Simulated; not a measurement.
# Vibrations at H_i in TiAl2O5 (Cmcm)

Which modes are local to H_i in TiAl2O5 (Cmcm), and how do they shift with mass?

Main program and level: unnamed code; plane-wave PAW DFT, LDA; finite-displacement force constants among the atoms nearest to a defect, the others at rest.

**1. Set-up**

The cell holds 65 atoms: 8 Ti, 16 Al, 40 O and 1 H. Cell: a = 7.148 Å, b = 9.270 Å, c = 9.542 Å, α = 90.0°, β = 90.0°, γ = 90.0°. It derives from TiAl2O5 (space group Cmcm). Nearest the centre at fractional (0.125, 0.336, 0.439): O20 at 0.89 Å, Al11 at 1.01 Å, H65 at 1.43 Å, O17 at 2.03 Å, O25 at 2.08 Å, O31 at 2.19 Å, O29 at 2.22 Å, Al10 at 2.39 Å. The cell carries charge +1.

The cell's shortest repeat is 7.1 Å.

**2. Vibrational modes, charge +1**

Forces under small displacements give the force constants. A mode that lives on the defect needs only the atoms around it, at up to six displacements each.

The 14 atoms nearest to the defect's light atom are displaced in turn, the others stay at rest.

The choice cuts a shell of neighbours at 2.79 Å, so modes on the outermost atoms depend on the cut, which can also split degenerate modes.

The input, phon.qp1.n14/input.yaml:

```yaml
crystal:
  lattice:
    - [7.14781407, 0.0, 0.0]
    - [0.0, 9.27001454, 0.0]
    - [0.0, 0.0, 9.54202635]
  atoms:
    - { symbol: Ti, position: [-0.00157156656, 0.68652449452, 0.24758427736] }
    - { symbol: Ti, position: [0.24861068167, 0.1778291226, 0.24039616845] }
    - { symbol: Ti, position: [-0.00370787506, 0.31062282525, 0.74878931244] }
    - { symbol: Ti, position: [0.24861525516, 0.80691060517, 0.74840102105] }
    - { symbol: Al, position: [-0.00221992179, 0.63767096677, 0.94229048544] }
    - { symbol: Al, position: [0.24861594109, 0.13736607597, 0.93786259663] }
    - { symbol: Al, position: [-0.00121179077, 0.3591958013, 0.05318708236] }
    - { symbol: Al, position: [0.24861573871, 0.85408025411, 0.05116002306] }
    - { symbol: Al, position: [-0.0026843666, 0.64002245939, 0.55350378615] }
    - { symbol: Al, position: [0.24861347424, 0.13447951892, 0.56474355103] }
    - { symbol: Al, position: [-0.01288762799, 0.35898064314, 0.43898164855] }
    - { symbol: Al, position: [0.24861435849, 0.86026786253, 0.44162768189] }
    - { symbol: O, position: [-0.00109503858, 0.81022138956, 0.06440634389] }
    - { symbol: O, position: [0.24860982389, 0.30921817392, 0.06365120951] }
    - { symbol: O, position: [-0.00234307569, 0.18536966692, 0.93132678956] }
    - { symbol: O, position: [0.24861756646, 0.68371504769, 0.93043953548] }
    - { symbol: O, position: [3.056334e-05, 0.18693425579, 0.5640281928] }
    - { symbol: O, position: [0.24861513893, 0.68334877753, 0.56425976027] }
    - { symbol: O, position: [-0.00065246009, 0.8121478771, 0.43058674765] }
    - { symbol: O, position: [0.24860864806, 0.33774740792, 0.45368872372] }
    - { symbol: O, position: [0.00022162107, 0.5428012495, 0.11587629573] }
    - { symbol: O, position: [0.24860470316, 0.0400620494, 0.11403089969] }
    - { symbol: O, position: [-0.00359001089, 0.45282791663, 0.87973898247] }
    - { symbol: O, position: [0.24862200745, 0.95185016059, 0.87953118693] }
    - { symbol: O, position: [0.00346860616, 0.25884400991, 0.25573780658] }
    - { symbol: O, position: [0.24861402018, 0.76237078782, 0.24834868075] }
    - { symbol: O, position: [-0.00175657387, 0.73466774202, 0.74774564086] }
    - { symbol: O, position: [0.24861417644, 0.23473246041, 0.74852118615] }
    - { symbol: O, position: [-0.00676533418, 0.54392579404, 0.380193845] }
    - { symbol: O, position: [0.24861308897, 0.05280789445, 0.3851684134] }
    - { symbol: O, position: [0.0021497911, 0.45356364326, 0.61501325639] }
    - { symbol: O, position: [0.2486056082, 0.95014325674, 0.61632086279] }
    - { symbol: Ti, position: [0.49880341058, 0.68652840216, 0.24758958861] }
    - { symbol: Ti, position: [0.74861355441, 0.18312995664, 0.2483169275] }
    - { symbol: Ti, position: [0.50093251813, 0.31062936804, 0.74879639443] }
    - { symbol: Ti, position: [0.74861585459, 0.810114564, 0.74868807283] }
    - { symbol: Al, position: [0.49945145184, 0.63766934175, 0.9422990842] }
    - { symbol: Al, position: [0.74861384604, 0.1361546441, 0.94354548149] }
    - { symbol: Al, position: [0.49843639906, 0.3591890469, 0.05320243822] }
    - { symbol: Al, position: [0.74861571975, 0.85661155273, 0.05376667643] }
    - { symbol: Al, position: [0.49991481417, 0.6400252057, 0.55351320045] }
    - { symbol: Al, position: [0.74860990031, 0.13618452631, 0.55538105808] }
    - { symbol: Al, position: [0.51010556159, 0.35899022704, 0.43899359533] }
    - { symbol: Al, position: [0.74861674507, 0.85791163263, 0.44251735425] }
    - { symbol: O, position: [0.4983264419, 0.81022211853, 0.06440986171] }
    - { symbol: O, position: [0.74861843505, 0.30963831405, 0.06894896343] }
    - { symbol: O, position: [0.49957410005, 0.18537138852, 0.93133916097] }
    - { symbol: O, position: [0.74861344429, 0.68485462976, 0.93131358256] }
    - { symbol: O, position: [0.49719067427, 0.18693058903, 0.56402850638] }
    - { symbol: O, position: [0.74861677362, 0.68608979789, 0.56470690417] }
    - { symbol: O, position: [0.49788458047, 0.81215341127, 0.43058746779] }
    - { symbol: O, position: [0.74861299395, 0.30931063081, 0.43178717031] }
    - { symbol: O, position: [0.49701735751, 0.54280120007, 0.11588529045] }
    - { symbol: O, position: [0.74861593897, 0.04193917099, 0.11695434335] }
    - { symbol: O, position: [0.50079928387, 0.45282514464, 0.8797493871] }
    - { symbol: O, position: [0.74861130546, 0.95259512531, 0.88091830034] }
    - { symbol: O, position: [0.49375589711, 0.25884976905, 0.25572406596] }
    - { symbol: O, position: [0.7486158035, 0.76101531384, 0.24730664868] }
    - { symbol: O, position: [0.49898862846, 0.73466815975, 0.74773941984] }
    - { symbol: O, position: [0.74860956519, 0.23566617442, 0.74632661846] }
    - { symbol: O, position: [0.50398687026, 0.54393436198, 0.38020169371] }
    - { symbol: O, position: [0.74861975093, 0.04299796396, 0.38075953058] }
    - { symbol: O, position: [0.49511701923, 0.45356705869, 0.6150242212] }
    - { symbol: O, position: [0.74861824456, 0.95268635593, 0.61624236121] }
    - { symbol: H, position: [0.24856263362, 0.41155904445, 0.53111324225] }
  host:
    repeats: [2, 1, 1]
    atoms:
      - { symbol: Ti, position: [0.0, 0.68635935, 0.25] }
      - { symbol: Ti, position: [0.5, 0.18635935, 0.25] }
      # ... 30 more atoms of the perfect host
total_charge: 1
basis:
  ecutwfc: 420
  xc_grid: 2
hamiltonian:
  xc: lda
kpoints:
  mp_grid: { grid: [1, 1, 1] }
scf:
  occupations: { method: fermi_dirac, width: 0.01 }
  max_iter: 80
output: {}
checkpoint:
  read: "../qp1.relax_smeared.run"
  write: "../phon.qp1.n14.run"
  compress: false
  write_wavefunctions: false
  write_every: 100000
phonons:
  supercell: [1, 1, 1]
  displaced_sites: [8, 9, 10, 16, 17, 19, 27, 28, 30, 42, 48, 60, 62, 64]
```

Launch:

```bash
dft run input.yaml --threads 4 --pin off --max-ram 7536MiB --backend cpu --events-out ev --progress --plain --runs-dir out
```

Numbers of over 12 decimals in the logs are rounded to 6 here.

Log:

```text
[... repeated set-up lines and file paths are left out, and long positions are rounded to six places ...]
Engine: dft, x86_64-unknown-linux-gnu
Pseudopotentials: kind: paw
Pseudopotential: Ti, paw, valence charge 12, recommended cutoff 420 eV (normal), Ti.paw
Pseudopotential: Al, paw, valence charge 3, recommended cutoff 420 eV (normal), Al.paw
Pseudopotential: O, paw, valence charge 6, recommended cutoff 420 eV (normal), O.paw
Pseudopotential: H, paw, valence charge 1, recommended cutoff 420 eV (normal), H.paw
Functional definition: SPW92
  exchange = slater_x
  correlation = pw_c
Crystal: 65 atoms, lattice volume = 632.258 Å³
Basis set: ecut = 420 eV, 12331 PW (Γ), exchange–correlation on 96×128×128 points (8 copies of the dense FFT grid, shifted against one another)
Bands: 257, of which v1, the nominal top of the filled ones, is band 192 counted from 1 (191 counted from 0)
Symmetry: 1 space group operations
k-points: 1
Non-local potential: Ti, projectors of the file, l = 0: 3, l = 1: 2, l = 2: 3, l = 3: 1
Non-local potential: Al, projectors of the file, l = 0: 2, l = 1: 2, l = 2: 1
Non-local potential: O, projectors of the file, l = 0: 2, l = 1: 2, l = 2: 1
Non-local potential: H, projectors of the file, l = 0: 2, l = 1: 1
PAW form: soft (Blöchl's): semilocal exchange-correlation on the pseudo side does not see the compensation charge
PAW frozen core: Ti, regenerated for the run's functional, and the local potential with it (the file was generated under x = pbe(κ = 0.804, μ = 0.219515), c = pbe(β = 0.066725))
PAW frozen core: Al, regenerated for the run's functional, and the local potential with it (the file was generated under x = pbe(κ = 0.804, μ = 0.219515), c = pbe(β = 0.066725))
PAW frozen core: O, regenerated for the run's functional, and the local potential with it (the file was generated under x = pbe(κ = 0.804, μ = 0.219515), c = pbe(β = 0.066725))
PAW one-centre angular grid: Ti, 590 points (default); XC on 64 Gauss nodes
PAW one-centre angular grid: Al, 110 points (default); XC on 64 Gauss nodes
PAW one-centre angular grid: O, 110 points (default); XC on 64 Gauss nodes
PAW one-centre angular grid: H, 110 points (default); XC on 64 Gauss nodes
Initial density: read from a saved state, or passed on in memory by an earlier SCF of this step, an earlier step, the calling program or the single point that the run made first
Stability of the state it starts from, as read at its close in the unpolarized treatment: not read negative (Ritz values of 1 − χ₀K, real part plus size of imaginary part, from 1.2 to 1.7, by its mixing steps under no symmetry)
Initial wavefunctions: those read from a saved state, or passed on in memory by an earlier step or the calling program
Functional: x = slater, c = lda
iter 1 solved again at ethr=7.63e-12 eV; its pass at ethr=3.10e-3 eV (dr2=2.93e-8 eV) is discarded
SCF iter   1: F=—  HF=-50143.990733 eV  |F-HF|=—  |Δ(HF+E_count)|=         —  Δρ=1.83e-6  dr2=2.92e-8  ethr=7.63e-12  ⟨swp⟩=2.0  Hψ=722  notcnv=0
preconditioner: auto → Resta (q_TF=auto, 2.511 Å⁻¹)  ε∞=5.1  [insulator: Δε(μ)=3.048 eV  Ē_g=13.056 eV  σ=0.010 eV  W_gap=1.00  n_scr=160 (ndim 8)  ℏωp=26.4 eV  f_vac=0.048  D(μ)=0.00/eV (n_scr^D=0)  ε∞_Penn≈5.1]
SCF iter   2: F=—  HF=-50143.990733 eV  |F-HF|=—  |Δ(HF+E_count)|=   2.38e-9  Δρ=9.80e-7  dr2=1.13e-8  ethr=7.59e-12  ⟨swp⟩=2.0  Hψ=354  notcnv=0
SCF iter   3: F=—  HF=-50143.990733 eV  |F-HF|=—  |Δ(HF+E_count)|=  2.47e-10  Δρ=6.98e-7  dr2=5.04e-9  ethr=2.95e-12  ⟨swp⟩=3.0  Hψ=418  notcnv=0
SCF iter   4: F=—  HF=-50143.990733 eV  |F-HF|=—  |Δ(HF+E_count)|=  2.47e-10  Δρ=4.04e-7  dr2=1.07e-9  ethr=1.31e-12  ⟨swp⟩=2.0  Hψ=412  notcnv=0
SCF iter   5: F=-50143.990733 eV  HF=-50143.990733 eV  |F-HF|=7.28e-12  |Δ(HF+E_count)|=  2.04e-10  Δρ=1.07e-7  dr2=5.05e-11  ethr=1.00e-12  ⟨swp⟩=3.0  Hψ=860  notcnv=0
SCF 1 converged in 5 iterations: F = -50143.990733 eV  dr2 = 5.05e-11
[...]
SCF 9 converged in 5 iterations: F = -50143.990715 eV  dr2 = 3.44e-12
[...]
SCF 10 converged in 11 iterations: F = -50143.990650 eV  dr2 = 1.70e-12
[...]
SCF 11 converged in 5 iterations: F = -50143.990650 eV  dr2 = 2.97e-12
[...]
SCF 12 converged in 11 iterations: F = -50143.990669 eV  dr2 = 2.00e-12
[...]
SCF 13 converged in 5 iterations: F = -50143.990666 eV  dr2 = 2.56e-12
[...]
SCF 14 converged in 9 iterations: F = -50143.990724 eV  dr2 = 2.75e-12
[...]
SCF 81 converged in 5 iterations: F = -50143.990665 eV  dr2 = 3.76e-12
[...]
SCF 82 converged in 10 iterations: F = -50143.990660 eV  dr2 = 5.03e-12
[...]
SCF 83 converged in 5 iterations: F = -50143.990676 eV  dr2 = 3.00e-12
[...]
SCF 84 converged in 10 iterations: F = -50143.990691 eV  dr2 = 4.51e-12
[...]
SCF 85 converged in 5 iterations: F = -50143.990682 eV  dr2 = 3.38e-12
SCF converged after 5 iterations
Free energy (F): -50143.990733 eV
Harris-Foulkes:  -50143.990733 eV  (|F-HF|=7.28e-12)
Internal energy: -50143.990733 eV  (E = F + TS)
E sigma→0 (E₀):  -50143.990733 eV
Fermi energy:    8.504240 eV
--- Per-component energies (eV) ---
  E_band       = -1809.476936
  E_kinetic    = 9705.285044
  E_local      = -24383.503959  (includes V_loc(G=0)·N_el)
  E_nonlocal   = 2208.556585
  E_hartree    = 9405.691738
  E_xc         = -4360.099081
  E_vxc        = -5246.636065  (∫ρ·V_xc dr)
  E_paw        = -20973.010924  (= ΣΔE_a)
  E_vpaw       = -2904.663371  (= ΣTr[D̂ρ^β])
  E_aug_tail   = 0.101254  (compensation charges beyond the density's cutoff)
  E_ewald      = -21754.387316
  E_core_change = 7.375927  (= ΣΔE_core)
  E_smearing   = -0.000000  (= −TS)
  E_closure    = -0.000000  (closes the sum)
  E_deformation_potential = 17.575296  (in the stress; not in F)
  Σ components = -50143.990733   (vs F -50143.990733, Δ=0.00e0)
--- Forces (eV/Å), atoms counted from 1 ---
  atom   1  Ti    -0.00062859     0.00068080    -0.00131321
  atom   2  Ti    -0.00003706     0.00191832     0.00319665
  [... 7 atoms left out ...]
  atom  10  Al    -0.00019726    -0.00763305     0.00702947
  atom  11  Al     0.00344882    -0.00629200     0.00479206
  [... 5 atoms left out ...]
  atom  17  O     -0.00208462    -0.00059691    -0.00185711
  [... 2 atoms left out ...]
  atom  20  O      0.00092842     0.00530856    -0.00426246
  [... 4 atoms left out ...]
  atom  25  O     -0.00547932     0.00052501    -0.00250628
  [... 3 atoms left out ...]
  atom  29  O     -0.00179641     0.00638391     0.00428484
  [... 1 atom left out ...]
  atom  31  O      0.00094356    -0.00004115     0.00041398
  [... 20 atoms left out ...]
  atom  52  O     -0.00144669     0.00068985     0.00253036
  [... 12 atoms left out ...]
  atom  65  H      0.00045631    -0.00112276    -0.00060495
  max |Σ_I F_I| component: 1.82e-6 eV/Å
--- Band table (eV) ---
  k-point 0: bands = ["-48.6254", "-48.5985", "-48.5760", "-48.5707", [... 249 left out ...] "17.7165", "17.7469", "17.7724", "17.9423"]
--- Phonons: 84 displaced members + reference (amplitude 0.0025 Å, Σ member SCF iterations 638) ---
  symmetry images taken by strict's conditions (phonons.symmetry_images: auto; settled by no image being taken that strict refuses)
  force constants formed among 14 of 65 sites (Al 8, Al 9, Al 10, O 16, O 17, O 19, O 27, O 28, O 30, Al 42, O 48, O 60, O 62, H 64); the other 51 at rest. The modes move the named sites alone.
  the frequencies, the zero-point energy and the sums are of the block with the acoustic sum rule laid on its rows. Row sums over every site: 2.4e-4 eV/Å² at the most
  transpose residual: 2.6e-4 eV/Å²
  largest component of a force at the reference: 7.6e-3 eV/Å on a named site, 8.2e-3 eV/Å on a site at rest
  frequencies among the named sites at Γ of the cell (cm⁻¹): 226.54 228.67 240.04 258.91 273.96 292.69 304.85 328.32 338.79 342.34 359.97 379.08 383.63 392.75 401.15 421.65 427.29 431.87 442.62 449.68 456.78 468.76 477.28 483.61 493.24 512.12 536.62 547.17 [...]
  unstable modes among the named sites: 0
  frequencies as built, with no sum rule (cm⁻¹): 226.54 228.67 240.04 258.91 273.97 292.69 304.85 328.32 338.79 342.34 359.97 379.08 383.63 392.75 401.15 421.65 427.29 431.88 442.62 449.68 456.78 468.76 477.28 483.61 493.24 512.12 536.62 547.17 559.64 610.39 [...]
  zero-point energy: 1.459644 eV/cell   skipped modes (ω ≤ 0): 0
  not written: the harmonic force-constant file, the file of eigenvectors (these modes' are written with the force constants), the density of states and the dispersion, which are of every site
```

The job ended after 2.1 min (4 threads of Intel Xeon 6975P-C (Granite Rapids), shared host; peak memory 1 GiB; 7.6 min of CPU time).

Frequencies (cm⁻¹): 227, 229, 240, 259, 274, 293, 305, 328, 339, 342, 360, 379, 384, 393, 401, 422, 427, 432, 443, 450, 457, 469, 477, 484, 493, 512, 537, 547, 560, 610, 629, 661, 692, 704, 712, 726, 742, 785, 813, 847, 1010, 3155.

The highest modes, neighbours within 0.3 cm⁻¹ together, with the atoms that hold the largest share of the mass-weighted motion:

| mode (cm⁻¹) | modes | mostly on | share |
| --- | --- | --- | --- |
| 3155 | 1 | H65 | 0.94 |
| 1010 | 1 | H65 | 0.85 |
| 847 | 1 | 4 O atoms | 0.87 |
| 813 | 1 | 4 O atoms | 0.89 |
| 785 | 1 | H65 and 5 O | 0.85 |
| 742 | 1 | 8 O atoms | 0.83 |
| 726 | 1 | 7 O atoms | 0.75 |
| 712 | 1 | 5 O atoms | 0.80 |
| 704 | 1 | 4 O atoms | 0.74 |
| 692 | 1 | O18 | 0.68 |
| 661 | 1 | 4 O atoms | 0.80 |
| 629 | 1 | 7 O atoms | 0.79 |

Displacements in the mode at 3155 cm⁻¹, the longest set to 1:

| atom | x | y | z |
| --- | --- | --- | --- |
| H65 | 0.00 | 0.69 | 0.73 |
| O20 | 0.00 | -0.04 | -0.04 |

The same force constants with one atom's mass changed (harmonic; one of equivalent atoms and modes; a selection: the three modes with most weight on each atom were tried, and rows pass where the shift fits the atom's share). 0.113 u is the muon, whose zero-point motion makes the harmonic value poor.

| atom | mass (u) | new mass (u) | mode (cm⁻¹) | with the new mass (cm⁻¹) | old over new |
| --- | --- | --- | --- | --- | --- |
| H65 | 1.008 | 0.113 | 3155 | 9175 | 0.344 |
| H65 | 1.008 | 0.113 | 1010 | 2870 | 0.352 |
| H65 | 1.008 | 2.014 | 3155 | 2293 | 1.376 |
| H65 | 1.008 | 2.014 | 1010 | 742 | 1.361 |
| H65 | 1.008 | 3.016 | 3155 | 1924 | 1.640 |
| H65 | 1.008 | 3.016 | 1010 | 655 | 1.541 |
| O31 | 15.999 | 17.999 | 742 | 732 | 1.013 |
| O20 | 15.999 | 17.999 | 661 | 645 | 1.025 |
| O31 | 15.999 | 17.999 | 560 | 554 | 1.009 |
| O20 | 15.999 | 17.999 | 293 | 288 | 1.017 |
| O20 | 15.999 | 17.999 | 229 | 223 | 1.026 |

**3. Fewer atoms displaced**

How many atoms must move for the mode to settle, and what does each cost?

The input phon.qp1.n1/input.yaml has the atoms of phon.qp1.n14/input.yaml; these sections differ:

```yaml
checkpoint:
  read: "../qp1.relax_smeared.run"
  write: "../phon.qp1.n1.run"
  compress: false
  write_wavefunctions: false
  write_every: 100000
phonons:
  supercell: [1, 1, 1]
  displaced_sites: [64]
```

Log:

```text
[...]
Crystal: 65 atoms, lattice volume = 632.258 Å³
Basis set: ecut = 420 eV, 12331 PW (Γ), exchange–correlation on 96×128×128 points (8 copies of the dense FFT grid, shifted against one another)
Bands: 257, of which v1, the nominal top of the filled ones, is band 192 counted from 1 (191 counted from 0)
[... 1 set-up line as in the run before ...]
k-points: 1
[...]
--- Band table (eV) ---
[...]
force constants formed among 1 of 65 sites (H 64); the other 64 at rest. The modes move the named sites alone.
[...]
transpose residual: 8.3e-5 eV/Å²
[...]
frequencies among the named sites at Γ of the cell (cm⁻¹): 722.85 958.26 3067.60
  unstable modes among the named sites: 0
  frequencies as built, with no sum rule (cm⁻¹): 722.86 958.27 3067.61
  zero-point energy: 0.294382 eV/cell   skipped modes (ω ≤ 0): 0
[...]
[key lines of the parts left out:]
SCF converged after 5 iterations
Free energy (F): -50143.990733 eV
Fermi energy:    8.504240 eV
```

Elapsed: 12 s, on 4 threads; peak memory 0.98 GiB.

The three highest modes against the number of displaced atoms:

| atoms | modes (cm⁻¹) | time |
| --- | --- | --- |
| 1 | 3068, 958, 723 | 12 s |
| 2 | 3154, 964, 748 | 21 s |
| 4 | 3154, 980, 781 | 40 s |
| 8 | 3154, 1003, 798 | 74 s |
| 14 | 3155, 1010, 847 | 2.1 min |

**4. Outcome**

| Item | Value |
| --- | --- |
| atoms displaced | 14 |
| highest modes | 3155, 1010, 847, 813 cm⁻¹ |
| highest mode lies on | H65, share 0.94 |

**Reading.** The highest mode among the displaced atoms lies at 3155 cm⁻¹, with a share of 0.94 on H65. More than 3 % above the host's highest zone-centre mode (953 cm⁻¹, from a linear-response run of the host's unit cell, which may be at another functional or a lower cutoff, so it is good to some per cent) lie 3155 cm⁻¹ (H65), 1010 cm⁻¹ (H65). A mode above the host's spectrum can't spread into the crystal, and holding atoms can only lower the highest mode, so that one is local unless the host has higher modes off the zone centre. In the relaxed cell the nearest neighbours of H65 are O20 at 1.01 Å, O31 at 1.97 Å and O63 at 1.97 Å. Deuterium moves the 3155 cm⁻¹ mode to 2293 cm⁻¹, a ratio of 1.376 against √2 = 1.414 for a hydrogen on a fixed wall. These values are harmonic: anharmonicity lowers a free stretch of hydrogen by some per cent, and for hydrogen in a short hydrogen bond or a bridge it is much larger. The highest mode is within 1 % of its last value from 2 atoms on, at 21 s against 2.1 min. Limits: harmonic modes at zero temperature, the far atoms held, one cell of 65 atoms sampled at the zone centre, and LDA's own bond lengths, which move frequencies by a few per cent.

[Logs are printed without paths, hosts, clocks, repeated set-up lines and the standing remarks that a program may print on its own settings, such as how far it seeks lower states.]

[Hosts, paths, dates, database ids (printed as entryN), source tags and the programs' standing remarks are cut or masked in the printed files.]

[For some hosts the program warned that the k-mesh of the response run may be too coarse for force constants and the static dielectric constant; such warnings are not shown here.]
